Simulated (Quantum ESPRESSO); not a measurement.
# Bands by layer and vacuum level of monolayer GeS, strain +2 %, part 2 of 2

Wanted: the bands by layer, the work function or ionisation potential, and valence spectra of monolayer GeS, strain +2 %.

Quantum ESPRESSO 7.5; DFT, PBEsol, plane waves, ultrasoft GBRV pseudopotentials, scalar-relativistic.

So far, gap on the k-mesh (eV): step 3 (relaxing the atoms) 1.80; step 4 (self-consistent run) 1.73.

## Step 7: Bands by layer

The bands are solved at chosen points on the fixed potential, and their plane-wave coefficients give each state's share by layer.

bands.in

```
&control
  calculation = 'bands'
  prefix = 'pes'
  outdir = './tmp'
  pseudo_dir = './pp'
  verbosity = 'high'
/
&system
  ibrav = 0
  nat = 4
  ntyp = 2
  ecutwfc = 40.0
  ecutrho = 200.0
  occupations = 'smearing'
  nbnd = 28
  smearing = 'fd'
  degauss = 0.00147
/
&electrons
  conv_thr = 2.4e-08
  mixing_beta = 0.3
  electron_maxstep = 120
  mixing_mode = 'local-TF'
  diago_full_acc = .true.
/
ATOMIC_SPECIES
Ge 72.6300 ge_pbesol_v1.4.uspp.F.UPF
S 32.0600 s_pbesol_v1.4.uspp.F.UPF
CELL_PARAMETERS angstrom
 3.718919830 0.000000000 0.000000000
 0.000000000 4.384978380 0.000000000
 0.000000000 0.000000000 17.681039080
ATOMIC_POSITIONS crystal
Ge 0.750000000 0.627025740 0.570646580
S 0.250000000 0.998374260 0.560065130
S 0.750000000 0.498374260 0.439934870
Ge 0.250000000 0.127025740 0.429353420
K_POINTS crystal
48
 0.50000000 0.00000000 0.00000000 1
 0.45833333 0.00000000 0.00000000 1
 0.41666667 0.00000000 0.00000000 1
 0.37500000 0.00000000 0.00000000 1
 0.33333333 0.00000000 0.00000000 1
 0.29166667 0.00000000 0.00000000 1
 ! [... 40 more points ...]
 0.50000000 0.08333333 0.00000000 1
 0.50000000 0.04166667 0.00000000 1
```

On the command line:

```console
$ OMP_NUM_THREADS=1 mpirun -n 4 pw.x -nk 4 -in bands.in > bands.out
```

Wall time 27 s (4 MPI ranks of Intel Xeon Platinum 8488C (Sapphire Rapids), shared host); 1.8 min of CPU time.

A(k,E), total over k along the path and E. Zero: valence-band maximum.

Values in eV⁻¹, 12 rows by 16 columns, each cell a mean:
```
1.53 1.37 1.79 1.54 1.18 1.17 1.41 2.63 2.84 2.00 2.05 1.81 1.87 1.67 2.25 1.88
1.98 2.08 1.39 1.28 1.44 2.07 1.85 1.27 1.20 1.50 0.41 0.26 0.31 1.26 0.91 1.66
1.60 1.06 0.84 0.93 0.98 0.78 0.99 1.19 1.11 0.25 0.11 0.09 0.09 0.18 1.25 1.76
0.26 0.24 0.18 0.22 0.22 0.19 0.23 0.25 0.22 0.14 0.09 0.07 0.08 0.10 0.18 0.25
0.28 0.45 0.84 0.92 0.92 0.77 0.94 1.02 1.26 0.70 0.18 0.14 0.15 0.18 0.25 0.27
1.74 1.61 1.16 0.86 0.88 1.40 1.21 1.12 0.85 1.32 1.60 1.52 1.53 1.60 1.69 1.73
1.45 1.12 1.06 1.28 1.31 1.05 1.47 1.94 1.39 0.80 0.56 0.47 0.45 0.45 0.64 1.36
1.57 1.28 1.06 0.97 1.11 1.68 1.90 1.88 2.37 1.66 1.62 0.62 0.48 1.44 1.74 1.65
1.14 1.65 1.82 1.73 1.64 1.20 0.64 0.22 0.28 1.39 0.69 1.72 2.02 1.64 1.70 1.16
0.12 0.19 0.39 1.03 0.92 0.24 0.11 0.07 0.08 0.34 1.47 1.62 1.50 0.88 0.24 0.12
0.05 0.14 0.73 0.45 0.48 0.70 0.14 0.04 0.04 0.07 0.14 0.16 0.14 0.10 0.06 0.05
0.03 0.63 0.26 0.07 0.07 0.29 0.72 0.09 0.02 0.03 0.05 0.05 0.05 0.04 0.03 0.03
```
Columns: k along the path (Å⁻¹) from 0 to 3.12 (not evenly spaced); rows upwards: E (eV) from -6.83 to 4.12.

A(k,E), top over k along the path and E. Zero: valence-band maximum.

Values in eV⁻¹, 12 rows by 16 columns, each cell a mean:
```
0.46 0.40 0.44 0.38 0.30 0.29 0.38 0.76 0.84 0.59 0.57 0.53 0.53 0.46 0.67 0.56
0.56 0.59 0.37 0.31 0.35 0.54 0.53 0.38 0.35 0.39 0.11 0.07 0.09 0.32 0.24 0.47
0.46 0.28 0.24 0.29 0.30 0.23 0.27 0.35 0.33 0.07 0.03 0.03 0.03 0.05 0.32 0.50
0.08 0.07 0.05 0.07 0.07 0.05 0.06 0.07 0.06 0.04 0.03 0.02 0.02 0.03 0.05 0.07
0.08 0.14 0.28 0.32 0.31 0.25 0.26 0.25 0.32 0.20 0.06 0.05 0.05 0.06 0.08 0.08
0.53 0.50 0.35 0.25 0.26 0.42 0.37 0.29 0.21 0.39 0.53 0.52 0.53 0.54 0.54 0.52
0.36 0.29 0.28 0.35 0.35 0.26 0.35 0.47 0.36 0.24 0.17 0.16 0.15 0.14 0.18 0.35
0.37 0.29 0.24 0.21 0.24 0.36 0.45 0.52 0.63 0.47 0.45 0.17 0.13 0.40 0.46 0.39
0.26 0.40 0.44 0.43 0.42 0.35 0.19 0.06 0.07 0.31 0.17 0.46 0.53 0.39 0.37 0.26
0.03 0.05 0.11 0.31 0.28 0.07 0.03 0.02 0.02 0.08 0.35 0.39 0.36 0.20 0.05 0.03
0.01 0.04 0.22 0.14 0.14 0.21 0.04 0.01 0.01 0.02 0.03 0.04 0.03 0.02 0.02 0.01
0.01 0.19 0.08 0.02 0.02 0.09 0.21 0.03 0.01 0.01 0.01 0.01 0.01 0.01 0.01 0.01
```
Columns: k along the path (Å⁻¹) from 0 to 3.12 (not evenly spaced); rows upwards: E (eV) from -6.83 to 4.12.

A(k,E), middle over k along the path and E. Zero: valence-band maximum.

Values in eV⁻¹, 12 rows by 16 columns, each cell a mean:
```
0.21 0.19 0.35 0.30 0.21 0.22 0.24 0.38 0.39 0.31 0.41 0.39 0.41 0.33 0.32 0.26
0.30 0.34 0.26 0.27 0.30 0.40 0.29 0.17 0.18 0.30 0.08 0.05 0.07 0.29 0.19 0.24
0.24 0.20 0.14 0.14 0.15 0.13 0.18 0.16 0.15 0.05 0.02 0.02 0.02 0.04 0.26 0.28
0.04 0.04 0.03 0.04 0.04 0.03 0.04 0.04 0.04 0.02 0.02 0.01 0.01 0.02 0.03 0.04
0.05 0.09 0.17 0.19 0.18 0.14 0.14 0.21 0.25 0.11 0.03 0.03 0.03 0.03 0.04 0.05
0.33 0.28 0.16 0.11 0.11 0.20 0.23 0.25 0.18 0.20 0.24 0.27 0.27 0.26 0.26 0.32
0.33 0.20 0.14 0.15 0.16 0.15 0.30 0.43 0.31 0.19 0.11 0.08 0.08 0.08 0.13 0.32
0.42 0.33 0.26 0.22 0.25 0.42 0.48 0.48 0.59 0.41 0.37 0.12 0.09 0.29 0.41 0.43
0.32 0.46 0.47 0.42 0.40 0.30 0.16 0.05 0.07 0.31 0.15 0.33 0.39 0.39 0.46 0.33
0.03 0.05 0.09 0.20 0.17 0.05 0.02 0.02 0.02 0.08 0.32 0.36 0.35 0.22 0.06 0.03
0.01 0.02 0.10 0.07 0.08 0.11 0.02 0.01 0.01 0.01 0.03 0.03 0.03 0.02 0.02 0.01
0.01 0.08 0.04 0.01 0.01 0.05 0.11 0.02 0.01 0.01 0.01 0.01 0.01 0.01 0.01 0.01
```
Columns: k along the path (Å⁻¹) from 0 to 3.12 (not evenly spaced); rows upwards: E (eV) from -6.83 to 4.12.

Peaks of A(k,E) at the labelled points: for each region the eleven nearest the zero at most, each over 6 % of that point's highest, and the highest may be left out; weight and spread sum the levels within three half widths or 0.3 eV, so near peaks share levels. Peaks of the spectral function, the first 40 of 75 rows:

```csv
point,weight on,E (eV),A (1/eV),weight near the peak,rms spread of levels (eV)
X,total,-3.19,3.338,2,0
X,total,-2.19,3.393,2,0
X,total,-0.93,3.314,2,0
X,total,1.99,3.405,2,0
X,total,2.83,3.448,2,0
X,total,4.05,3.305,2,0
X,top,-3.19,0.754,0.449,0
X,top,-2.19,0.831,0.488,0
X,top,-0.93,1,0.608,0
X,top,1.99,0.987,0.581,0
X,top,2.83,0.963,0.556,0
X,top,4.05,1.015,0.616,0
X,middle,-3.19,0.958,0.58,0
X,middle,-2.19,0.824,0.486,0
X,middle,-0.93,0.629,0.376,0
X,middle,1.99,0.487,0.284,0
X,middle,2.83,0.517,0.301,0
X,middle,4.05,0.459,0.277,0
Γ,total,-4.85,1.764,1,0
Γ,total,-4.07,1.928,1,0
Γ,total,-3.45,2.143,2,0.199
Γ,total,-3.07,2.071,2,0.199
Γ,total,-1.51,2.912,2,0.073
Γ,total,-0.01,1.708,1,0
Γ,total,2.01,1.812,1,0
Γ,total,2.69,1.913,1,0
Γ,total,3.41,1.914,1,0
Γ,top,-4.85,0.538,0.308,0
Γ,top,-4.07,0.592,0.321,0
Γ,top,-3.45,0.468,0.409,0.199
Γ,top,-3.07,0.432,0.409,0.199
Γ,top,-1.49,0.805,0.552,0.073
Γ,top,-0.01,0.595,0.354,0
Γ,top,2.01,0.576,0.329,0
Γ,top,2.69,0.436,0.216,0
Γ,top,3.41,0.502,0.266,0
Γ,middle,-4.85,0.294,0.16,0
Γ,middle,-4.07,0.434,0.227,0
Γ,middle,-3.45,0.543,0.498,0.199
Γ,middle,-3.07,0.483,0.498,0.199
```

States with weight above 0.08 nearest the zero at X of the zone, within the window kept, -7.0 to 4.2 eV (levels that the program groups as degenerate share a row):

```csv
E (eV),"weight, total","weight, top","weight, middle"
-3.19,2.00,0.45,0.58
-2.18,2.00,0.49,0.49
-0.93,2.00,0.61,0.38
1.99,2.00,0.58,0.28
2.84,2.00,0.56,0.30
4.05,2.00,0.62,0.28
```

States with weight above 0.08 nearest the zero at Γ of the zone, within the window kept, -7.0 to 4.2 eV (levels that the program groups as degenerate share a row):

```csv
E (eV),"weight, total","weight, top","weight, middle"
-4.84,1.00,0.31,0.16
-4.08,1.00,0.32,0.23
-3.45,1.00,0.21,0.27
-3.05,1.00,0.20,0.23
-1.57,1.00,0.26,0.11
-1.42,1.00,0.29,0.10
0.00,1.00,0.35,0.21
2.00,1.00,0.33,0.14
2.70,1.00,0.22,0.25
3.41,1.00,0.27,0.17
```

States with weight above 0.08 nearest the zero at Y of the zone, within the window kept, -7.0 to 4.2 eV (levels that the program groups as degenerate share a row):

```csv
E (eV),"weight, total","weight, top","weight, middle"
-2.46,2.00,0.61,0.57
-2.10,2.00,0.43,0.38
-0.43,2.00,0.48,0.46
2.22,2.00,0.61,0.23
3.63,2.00,0.55,0.30
3.94,2.00,0.63,0.28
```

States with weight above 0.08 nearest the zero at S of the zone, within the window kept, -7.0 to 4.2 eV (levels that the program groups as degenerate share a row):

```csv
E (eV),"weight, total","weight, top","weight, middle"
-4.31,2.00,0.47,0.47
-3.57,2.00,0.55,0.35
-1.13,2.00,0.69,0.36
3.69,2.00,0.59,0.44
```

## Step 8: Outcome

- ionisation potential: 5.16 eV
- electron affinity (Kohn–Sham): 3.43 eV

**Reading.** The valence top of monolayer GeS, strain +2 % lies 5.16 eV below the vacuum and the lowest empty level 3.43 eV. The gap on the path is indirect, from Γ to a point between X and Γ. The scalar-relativistic gap is 0.67 eV wider than in the crystal as given, the usual direction, since the bands that disperse along the stacking narrow in few sheets; relaxation of the sheet may add to it. At 21.2 eV the valence spectrum has its highest listed peaks within 10.8 eV at 0.8 eV (S 3p), 2.3 eV (S 3p), 3.4 eV (S 3p) and 7.7 eV (S 3p). At 1486.7 eV the valence spectrum has its highest listed peaks within 13 eV at 0.8 eV (mixed, Ge 4s leading), 2.4 eV (S 3p), 3.4 eV (S 3p), 7.7 eV (Ge 4s) and 12.4 eV (S 3s). The shell named is the one with most of the intensity, cross sections included, not always the one with most states there. In the main run, from 1486.7 eV towards hard X-rays the Ge 4s share grows by 26 points, as its cross section falls more slowly with photon energy than those of the shells it gains on. The strain counts from the parent's lattice, not from this functional's own. Semilocal functionals put filled localised shells such as Ge 3d too near the top of the filled states. The affinity uses the Kohn–Sham gap, which is too small, so the true affinity is lower and the true ionisation potential usually higher.

[Logs are printed without paths, hosts, clocks, repeated set-up lines and the standing remarks that a program may print on its own settings, such as how far it seeks lower states.]

[Hosts, paths, dates, database ids (printed as entryN), source tags and the programs' standing remarks are cut or masked in the printed files.]

[Maps of the electrostatic potential energy from the unnamed code leave out the sawtooth potential of an applied field or a dipole correction, so their vacuum need not be flat; work functions include it.]
